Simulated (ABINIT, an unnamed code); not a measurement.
# Cd (Cadmium): electron-phonon coupling, part 3 of 6

Aim: phonons of metallic Cd (Cadmium) and how strongly they couple to the electrons.

ABINIT 10.8.3; DFT PBE, scalar-relativistic, plane waves, PseudoDojo norm-conserving pseudopotentials.

So far. Step 4 (Ground state): The cell stands at -0.75 GPa: the relaxation ran with a smoothed and higher cutoff, and the difference is a stress of the finite basis. Step 5 (Linear response at Γ): The acoustic modes at Γ come out as far as 2.5 cm⁻¹ from zero, where they should vanish, a small numerical error. The relaxed cell has a = 3.004, c = 5.929 Å (conventional setting).

In doubt: a PseudoDojo file used here is known to give poor structures and forces, so the values of those runs are not to be relied on.

**7. Dispersion**

anaddb transforms the dynamical matrices to force constants and back along the path; points of the mesh come back as solved, but for the sum rule and, in polar crystals, the LO-TO term at Γ; the rest is interpolation.

Contents of anaddb.abi:

```
ddb_filepath "all_DDB"
output_file "anaddb.abo"
outdata_prefix "anaddb"
ifcflag 1
ngqpt 3 3 1
nqshft 1
q1shft 0.0 0.0 0.0
asr 1
chneut 0
dipdip 0
dipquad 0
quadquad 0
enunit 0
eivec 0
nph1l 93
qph1l 
    0.0 0.0 0.0 1.0
    0.05 0.0 0.0 1.0
    0.1 0.0 0.0 1.0
    0.15 0.0 0.0 1.0
    0.2 0.0 0.0 1.0
    0.25 0.0 0.0 1.0
    0.3 0.0 0.0 1.0
    0.35 0.0 0.0 1.0
    0.4 0.0 0.0 1.0
    0.45 0.0 0.0 1.0
    0.5 0.0 0.0 1.0
    0.48333333 0.03333333 0.0 1.0
    0.46666667 0.06666667 0.0 1.0
    0.45 0.1 0.0 1.0
    0.43333333 0.13333333 0.0 1.0
    0.41666667 0.16666667 0.0 1.0
    0.4 0.2 0.0 1.0
    0.38333333 0.23333333 0.0 1.0
    0.36666667 0.26666667 0.0 1.0
    0.35 0.3 0.0 1.0
    0.33333333 0.33333333 0.0 1.0
    0.3 0.3 0.0 1.0
    0.26666667 0.26666667 0.0 1.0
    0.23333333 0.23333333 0.0 1.0
    0.2 0.2 0.0 1.0
    0.16666667 0.16666667 0.0 1.0
    0.13333333 0.13333333 0.0 1.0
    0.1 0.1 0.0 1.0
    0.06666667 0.06666667 0.0 1.0
    0.03333333 0.03333333 0.0 1.0
    0.0 0.0 0.0 1.0
    0.0 0.0 0.05 1.0
    0.0 0.0 0.1 1.0
    0.0 0.0 0.15 1.0
    0.0 0.0 0.2 1.0
    0.0 0.0 0.25 1.0
    0.0 0.0 0.3 1.0
    0.0 0.0 0.35 1.0
    0.0 0.0 0.4 1.0
    0.0 0.0 0.45 1.0
    0.0 0.0 0.5 1.0
    0.05 0.0 0.5 1.0
    0.1 0.0 0.5 1.0
    0.15 0.0 0.5 1.0
    0.2 0.0 0.5 1.0
    0.25 0.0 0.5 1.0
    0.3 0.0 0.5 1.0
    0.35 0.0 0.5 1.0
    0.4 0.0 0.5 1.0
    0.45 0.0 0.5 1.0
    0.5 0.0 0.5 1.0
    0.48333333 0.03333333 0.5 1.0
    0.46666667 0.06666667 0.5 1.0
    0.45 0.1 0.5 1.0
    0.43333333 0.13333333 0.5 1.0
    0.41666667 0.16666667 0.5 1.0
    0.4 0.2 0.5 1.0
    0.38333333 0.23333333 0.5 1.0
    0.36666667 0.26666667 0.5 1.0
    0.35 0.3 0.5 1.0
    0.33333333 0.33333333 0.5 1.0
    0.3 0.3 0.5 1.0
    0.26666667 0.26666667 0.5 1.0
    0.23333333 0.23333333 0.5 1.0
    0.2 0.2 0.5 1.0
    0.16666667 0.16666667 0.5 1.0
    0.13333333 0.13333333 0.5 1.0
    0.1 0.1 0.5 1.0
    0.06666667 0.06666667 0.5 1.0
    0.03333333 0.03333333 0.5 1.0
    0.0 0.0 0.5 1.0
    0.5 0.0 0.5 1.0
    0.5 0.0 0.45 1.0
    0.5 0.0 0.4 1.0
    0.5 0.0 0.35 1.0
    0.5 0.0 0.3 1.0
    0.5 0.0 0.25 1.0
    0.5 0.0 0.2 1.0
    0.5 0.0 0.15 1.0
    0.5 0.0 0.1 1.0
    0.5 0.0 0.05 1.0
    0.5 0.0 0.0 1.0
    0.33333333 0.33333333 0.5 1.0
    0.33333333 0.33333333 0.45 1.0
    0.33333333 0.33333333 0.4 1.0
    0.33333333 0.33333333 0.35 1.0
    0.33333333 0.33333333 0.3 1.0
    0.33333333 0.33333333 0.25 1.0
    0.33333333 0.33333333 0.2 1.0
    0.33333333 0.33333333 0.15 1.0
    0.33333333 0.33333333 0.1 1.0
    0.33333333 0.33333333 0.05 1.0
    0.33333333 0.33333333 0.0 1.0
```

Contents of mrgddb.in:

```
all_DDB
merged
3
dfpt_gammao_DDB
dfpt_qo_DS1_DDB
dfpt_qo_DS2_DDB
```

Run with:

```bash
> mrgddb < mrgddb.in > mrgddb.log
> OMP_NUM_THREADS=1 anaddb anaddb.abi > anaddb.log
```

Numbers of over 12 decimals in the logs are rounded to 6 here.

anaddb.abo, the main output file:

```text
[banners, grids, parts of the stress and lines that vanish by symmetry left out]
-outvars_anaddb: echo values of input variables ----------------------

 Flags :
[...]
Phonon wavevector (reduced coordinates) :  0.00000  0.00000  0.00000
 Phonon energies in Hartree :
[...]
Phonon frequencies in cm-1    :
-  0.000000E+00  0.000000E+00  0.000000E+00  2.894088E+01  2.894088E+01
-  7.808256E+01
[...]
Phonon wavevector (reduced coordinates) :  0.05000  0.00000  0.00000
 Phonon energies in Hartree :
[...]
Phonon frequencies in cm-1    :
-  2.357699E+00  1.127211E+01  2.268713E+01  3.067986E+01  3.611373E+01
-  7.746546E+01
[...]
Phonon wavevector (reduced coordinates) :  0.10000  0.00000  0.00000
 Phonon energies in Hartree :
[...]
Phonon frequencies in cm-1    :
-  4.647446E+00  2.218967E+01  3.520879E+01  4.476805E+01  5.154379E+01
-  7.562929E+01
[...]
Phonon wavevector (reduced coordinates) :  0.15000  0.00000  0.00000
 Phonon energies in Hartree :
[...]
Phonon frequencies in cm-1    :
-  6.842166E+00  3.242248E+01  4.119592E+01  6.563122E+01  6.901128E+01
-  7.262172E+01
[...]
Phonon wavevector (reduced coordinates) :  0.20000  0.00000  0.00000
 Phonon energies in Hartree :
[...]
Phonon frequencies in cm-1    :
-  8.990920E+00  4.168558E+01  4.754869E+01  6.852954E+01  8.455191E+01
-  8.629253E+01
[...]
Phonon wavevector (reduced coordinates) :  0.25000  0.00000  0.00000
 Phonon energies in Hartree :
[...]
Phonon frequencies in cm-1    :
-  1.123675E+01  4.975377E+01  5.356761E+01  6.348742E+01  1.006802E+02
-  1.026857E+02
  Phonon wavevector (reduced coordinates) :  0.30000  0.00000  0.00000
 Phonon energies in Hartree :
[...]
Phonon frequencies in cm-1    :
-  1.379866E+01  5.646771E+01  5.768665E+01  5.883118E+01  1.141029E+02
-  1.170693E+02
  Phonon wavevector (reduced coordinates) :  0.35000  0.00000  0.00000
 Phonon energies in Hartree :
[...]
Phonon frequencies in cm-1    :
-  1.690703E+01  5.138245E+01  6.173059E+01  6.309068E+01  1.248400E+02
-  1.286710E+02
  Phonon wavevector (reduced coordinates) :  0.40000  0.00000  0.00000
 Phonon energies in Hartree :
[...]
Phonon frequencies in cm-1    :
-  2.070369E+01  4.490755E+01  6.549627E+01  6.620473E+01  1.326823E+02
-  1.371538E+02
  Phonon wavevector (reduced coordinates) :  0.45000  0.00000  0.00000
 Phonon energies in Hartree :
[...]
Phonon frequencies in cm-1    :
-  2.505871E+01  3.877847E+01  6.775164E+01  6.809857E+01  1.374569E+02
-  1.423185E+02
  Phonon wavevector (reduced coordinates) :  0.50000  0.00000  0.00000
 Phonon energies in Hartree :
[...]
Phonon frequencies in cm-1    :
-  2.810600E+01  3.511107E+01  6.850071E+01  6.873509E+01  1.390598E+02
-  1.440523E+02
  Phonon wavevector (reduced coordinates) :  0.48333  0.03333  0.00000
 Phonon energies in Hartree :
[...]
Phonon frequencies in cm-1    :
-  2.796099E+01  3.499339E+01  6.950537E+01  6.962654E+01  1.387928E+02
-  1.437702E+02
  Phonon wavevector (reduced coordinates) :  0.46667  0.06667  0.00000
 Phonon energies in Hartree :
[...]
Phonon frequencies in cm-1    :
-  2.753947E+01  3.464316E+01  7.219706E+01  7.239281E+01  1.379959E+02
-  1.429276E+02
  Phonon wavevector (reduced coordinates) :  0.45000  0.10000  0.00000
 Phonon energies in Hartree :
[...]
Phonon frequencies in cm-1    :
-  2.688290E+01  3.406866E+01  7.617067E+01  7.683161E+01  1.366811E+02
-  1.415352E+02
[...]
Phonon wavevector (reduced coordinates) :  0.10000  0.00000  0.50000
 Phonon energies in Hartree :
[...]
Phonon frequencies in cm-1    :
-  2.942822E+01  2.942822E+01  4.827494E+01  4.827494E+01  5.357886E+01
-  5.357886E+01
  Phonon wavevector (reduced coordinates) :  0.15000  0.00000  0.50000
 Phonon energies in Hartree :
[...]
Phonon frequencies in cm-1    :
-  3.706967E+01  3.706967E+01  5.157873E+01  5.157873E+01  6.734246E+01
-  6.734246E+01
  Phonon wavevector (reduced coordinates) :  0.20000  0.00000  0.50000
 Phonon energies in Hartree :
[...]
Phonon frequencies in cm-1    :
-  4.471334E+01  4.471334E+01  4.887297E+01  4.887297E+01  8.542665E+01
-  8.542665E+01
  Phonon wavevector (reduced coordinates) :  0.25000  0.00000  0.50000
 Phonon energies in Hartree :
[...]
Phonon frequencies in cm-1    :
-  4.559011E+01  4.559011E+01  5.169587E+01  5.169587E+01  1.016879E+02
-  1.016879E+02
  Phonon wavevector (reduced coordinates) :  0.30000  0.00000  0.50000
 Phonon energies in Hartree :
[...]
Phonon frequencies in cm-1    :
-  4.194135E+01  4.194135E+01  5.766156E+01  5.766156E+01  1.155956E+02
-  1.155956E+02
  Phonon wavevector (reduced coordinates) :  0.35000  0.00000  0.50000
 Phonon energies in Hartree :
[...]
Phonon frequencies in cm-1    :
-  3.824921E+01  3.824921E+01  6.241434E+01  6.241434E+01  1.267700E+02
-  1.267700E+02
[...]
Phonon wavevector (reduced coordinates) :  0.33333  0.33333  0.05000
 Phonon energies in Hartree :
[...]
Phonon frequencies in cm-1    :
-  2.544578E+01  2.544578E+01  1.118979E+02  1.177864E+02  1.177864E+02
-  1.193159E+02
  Phonon wavevector (reduced coordinates) :  0.33333  0.33333  0.00000
 Phonon energies in Hartree :
[...]
Phonon frequencies in cm-1    :
-  2.544578E+01  2.544578E+01  1.118501E+02  1.177864E+02  1.177864E+02
-  1.193606E+02
-
```

This step gave:

```
lowest frequency on the path : 0 cm⁻¹
```

Anaddb. The phonon branches at the labelled points (cm⁻¹):

```csv
point,branch 1,branch 2,branch 3,branch 4,branch 5,branch 6
Γ,0,0,0,29,29,78
halfway,11,50,54,64,101,103
M,28,35,68,69,139,144
halfway,25,32,87,89,133,137
K,25,25,112,118,118,119
halfway,12,59,63,66,108,110
Γ,0,0,0,29,29,78
halfway,11,11,27,27,30,72
A,20,20,20,20,55,55
halfway,46,46,52,52,102,102
L,32,32,69,69,142,142
halfway,29,29,88,88,135,135
H,25,25,116,116,118,118
halfway,43,43,64,64,109,109
A,20,20,20,20,55,55
jump to L,32,32,69,69,142,142
halfway,29,34,68,69,140,143
M,28,35,68,69,139,144
jump to H,25,25,116,116,118,118
halfway,25,25,113,118,118,118
K,25,25,112,118,118,119
```

The phonon branches as a text plot (rows in cm⁻¹):

```
    141 |       ***                       ***             ****
    135 |      ** **                     *   *
    129 |     *     *  **                     *   *
    123 |     *      * ***                     * * *
    117 |            **  *              *       *   *         ***
    111 |            **   *                    *              ***
    105 |    *            *                      *
     99 |    *      *  *               *          *
     93 |              *   *                  *      *
     87 |   *      *    *             *            *
     81 |                      *             *
     75 |***      *      *  *** **          *       * *
     69 |  **  ***          *        *    **              ****
     63 |  * ***          **      *      *
     57 |                 ** *     *    *               **
     51 | *  **          * * *      ****             ***
     45 | * *  *        *   *     *   **             **
     39 |* **   *      *    ***      *  *           *
     33 |***     ***          *          ****      *   ** ****
     27 |       *******      *****  *        ******        ******
     21 |**    *    *  *        * **                    **
     15 |     *         ***   *   *
      9 |* ***             **   **
      3 |**                  ***
         Γ       M    K        Γ   A       L    H       A|L M|H K
```

All branches are real along the path.

**8. Sums over the zone**

Sums over the zone need many more wavevectors than were solved, so the interpolation is sampled on a dense mesh.

Contents of anaddb.abi:

```
ddb_filepath "all_DDB"
output_file "anaddb.abo"
outdata_prefix "anaddb"
ifcflag 1
ngqpt 3 3 1
nqshft 1
q1shft 0.0 0.0 0.0
asr 1
chneut 0
dipdip 0
dipquad 0
quadquad 0
prtdos 2
ng2qpt 17 17 8
dosdeltae 4.5563e-06
ntemper 11
temperinc 100.0
tempermin 0.0
```

Run with:

```bash
> OMP_NUM_THREADS=1 anaddb anaddb.abi > anaddb.log
```

anaddb.abo, the main output file:

```text
-outvars_anaddb: echo values of input variables ----------------------

 Flags :
     ifcflag         1
 Miscellaneous information :
         asr         1
      chneut         0
 Interatomic Force Constants Inputs :
      dipdip         0
     dipquad         0
    quadquad         0
      ifcana         0
      ifcout         0
 Description of grid 1 :
        brav         1
       ngqpt         3         3         1
      nqshft         1
      q1shft
                     0.00000000E+00  0.00000000E+00  0.00000000E+00
 Phonon DOS information :
   dosdeltae  4.55630000E-06
    dossmear  4.55633525E-06
 Description of grid 2 (Fourier interp. or BZ sampling):
      ng2qpt        17        17         8
      ngrids         4
      q2shft         0.00000000E+00  0.00000000E+00  0.00000000E+00

================================================================================

 read the DDB information and perform some checks

  ==== Info on the Cryst% object ====
 Real(R)+Recip(G) space primitive vectors, cartesian coordinates (Bohr,Bohr^-1):
 R(1)=  5.6768050  0.0000000  0.0000000  G(1)=  0.1761554  0.1017034  0.0000000
 R(2)= -2.8384025  4.9162573  0.0000000  G(2)=  0.0000000  0.2034068  0.0000000
 R(3)=  0.0000000  0.0000000 11.2035962  G(3)=  0.0000000  0.0000000  0.0892571
 Unit cell volume ucvol=  3.1267706E+02 bohr^3
 Angles (23,13,12)=  9.00000000E+01  9.00000000E+01  1.20000000E+02 degrees
 Time-reversal symmetry is present
 Reduced atomic positions [iatom, xred, symbol]:
    1)    0.3333333  0.6666667  0.2500000  Cd
    2)    0.6666667  0.3333333  0.7500000  Cd

 DDB file with 3 blocks has been read.

================================================================================

 Calculation of the interatomic forces

       Homogeneous q point set in the B.Z.
 Grid q points  :        9
  1)   0.00000000E+00  0.00000000E+00  0.00000000E+00
  2)   3.33333333E-01  0.00000000E+00  0.00000000E+00
  3)  -3.33333333E-01  0.00000000E+00  0.00000000E+00
  4)   0.00000000E+00  3.33333333E-01  0.00000000E+00
  5)   3.33333333E-01  3.33333333E-01  0.00000000E+00
  6)  -3.33333333E-01  3.33333333E-01  0.00000000E+00
  7)   0.00000000E+00 -3.33333333E-01  0.00000000E+00
  8)   3.33333333E-01 -3.33333333E-01  0.00000000E+00
  9)  -3.33333333E-01 -3.33333333E-01  0.00000000E+00

 The interatomic forces have been obtained

================================================================================

 Calculation of phonon density of states

 Average speed of sound partial sums:     0.8183106059E-03 (at units)
-                                   =           1.7902 [km/s]

 Debye frequency from partial sums:     0.4699335991E-03 (Ha)
-                                 =     0.3092014546E+01 (THz)
-Debye temperature from partial sums:     0.1483932939E+03 (K)

 Average speed of sound:     0.4040494005E-03 (at units)
-                      =           0.8839 [km/s]

 Debye frequency from DOS:     0.2320346182E-03 (Ha)
-                        =     0.1526714446E+01 (THz)
-Debye temperature from DOS:     0.7327073732E+02 (K)

-
```

Numbers from this step:

| Quantity | Value |
| --- | --- |
| share of modes beyond 3i cm⁻¹ on the dense interpolated mesh | 0 |

Tetrahedra. Phonon density of states against wavenumber; read off at these points:

```csv
wavenumber (cm⁻¹),phonon density of states (1/cm⁻¹/cell)
0.0,0
10.0,0.00603
20.0,0.0362
27.0,0.0814
30.0,0.077
40.0,0.0547
50.0,0.0509
55.0,0.0549
60.0,0.0494
70.0,0.0787
80.0,0.0365
90.0,0.0306
100.0,0.0261
110.0,0.0229
120.0,0.0250
126.0,0.0808
130.0,0.0667
140.0,0.0318
150.0,0
```

**9. Levels on a dense mesh**

The coupling is a sum over pairs of states at the Fermi level and needs a much denser mesh than the density does.

Contents of nscf.abi:

```
# bands on a dense mesh
iscf -2
getden_filepath "gso_DEN"
tolwfr 1.0d-16
nbdbuf 2
prtwf 1

# basis, mesh and filling
ecut 47.0
ngkpt 24 24 12
nshiftk 1
shiftk 0.0 0.0 0.0
istwfk *1
occopt 7
tsmear 0.01
nband 29
nstep 100
diemac 1000000.0
prtebands 0
prtgsr 0

# cell and atoms
acell 5.67680495 5.67680495 11.20359616
rprim 
    1.0 0.0 0.0
    -0.5 0.8660254038 0.0
    0.0 0.0 1.0
ntypat 1
znucl 48
natom 2
typat 1 1
xred 
    1/3 2/3 0.25
    2/3 1/3 0.75
pp_dirpath "./pseudo"
pseudos "Cd.upf"
```

Run with:

```bash
> OMP_NUM_THREADS=1 mpirun -n 16 abinit nscf.abi > nscf.log
```

nscf.abo, the main output file:

```text
[banners, grids, parts of the stress and lines that vanish by symmetry left out]
- input  file    -> nscf.abi
- output file    -> nscf.abo
- root for input  files -> nscfi
[...]
Symmetries : space group P6_3/m m c (#194); Bravais hP (primitive hexag.)
[...]
mpw =        4837          nfft =       93312          nkpt =         427
[...]
== DATASET  1 ==================================================================
[...]
cutoff_energies: {ecut:  47.0, pawecutdg:  -1.0, }
[...]
-outvars: echo values of variables after computation
            acell      5.6768049500E+00  5.6768049500E+00  1.1203596160E+01 Bohr
================================================================================
```

(Continued in part 4 of 6.)

[Host names and launcher messages were left out of these logs when they were recorded.]

[Logs are printed without paths, hosts, clocks, repeated set-up lines and the standing remarks that a program may print on its own settings, such as how far it seeks lower states.]

[Hosts, paths, dates, database ids (printed as entryN), source tags and the programs' standing remarks are cut or masked in the printed files.]
